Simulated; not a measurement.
In doubt: masses and optical values from hybrid runs of this build are listed as unsure (in some of the runs), which bears on the screening that GW takes from such a start.

ZrSe2 (P-3m1), computed twice by G0W0.

```xyz
3
Lattice="3.7660 0.0000 0.0000 -1.8830 3.2615 0.0000 0.0000 0.0000 6.1500" Properties=species:S:1:pos:R:3 pbc="T T T"
Zr    0.0000    0.0000    0.0000
Se    1.8830    1.0872    4.5630
Se    0.0000    2.1743    1.5870
```

Geometry: measured lattice cell, ions relaxed with PBE; the structure entry is the Materials Project's. The runs that relaxed it are not among those shown.

The first (start PBE, 6×6×4 mesh, 225 empty bands, screening to 120 eV, PAW set soft_1 files; 1 × NVIDIA H100 80GB HBM3 (shared by 6 runs) with 3 threads of AMD EPYC 7R13 (Zen 3), shared host) gave, on its mesh: starting gap 0.20 eV, G0W0 gap 0.89 eV, RPA ε∞ (mean) 18.27, 36 s.

Question: The second changes start from PBE to HSE06. What does it give?

It gave: starting gap 0.84 eV, G0W0 gap 1.07 eV, RPA ε∞ (mean) 10.10, 97 s. The G0W0 gap moves by +0.19 eV, +0.65 eV from the start and −0.46 eV from the correction. Σc changes by −0.08 eV at the valence top and +0.09 eV at the conduction bottom, and Σx − Vxc between them by −0.63 eV.

Limits: not at the basis limit; no spin-orbit coupling; coarse k mesh.

[Paths, hosts, dates, memory and timing lines, banners, echoed tables and standing remarks are left out of the program output.]

[Logs are printed without paths, hosts, clocks, repeated set-up lines and the standing remarks that a program may print on its own settings, such as how far it seeks lower states.]

[Runs of the session that timed out or met a known fault of the program may be left out.]

[Cells called generated may have been cut or substituted from an entry of the Crystallography Open Database or the Materials Project.]

[Hosts, paths, dates, database ids (printed as entryN), source tags and the programs' standing remarks are cut or masked in the printed files.]
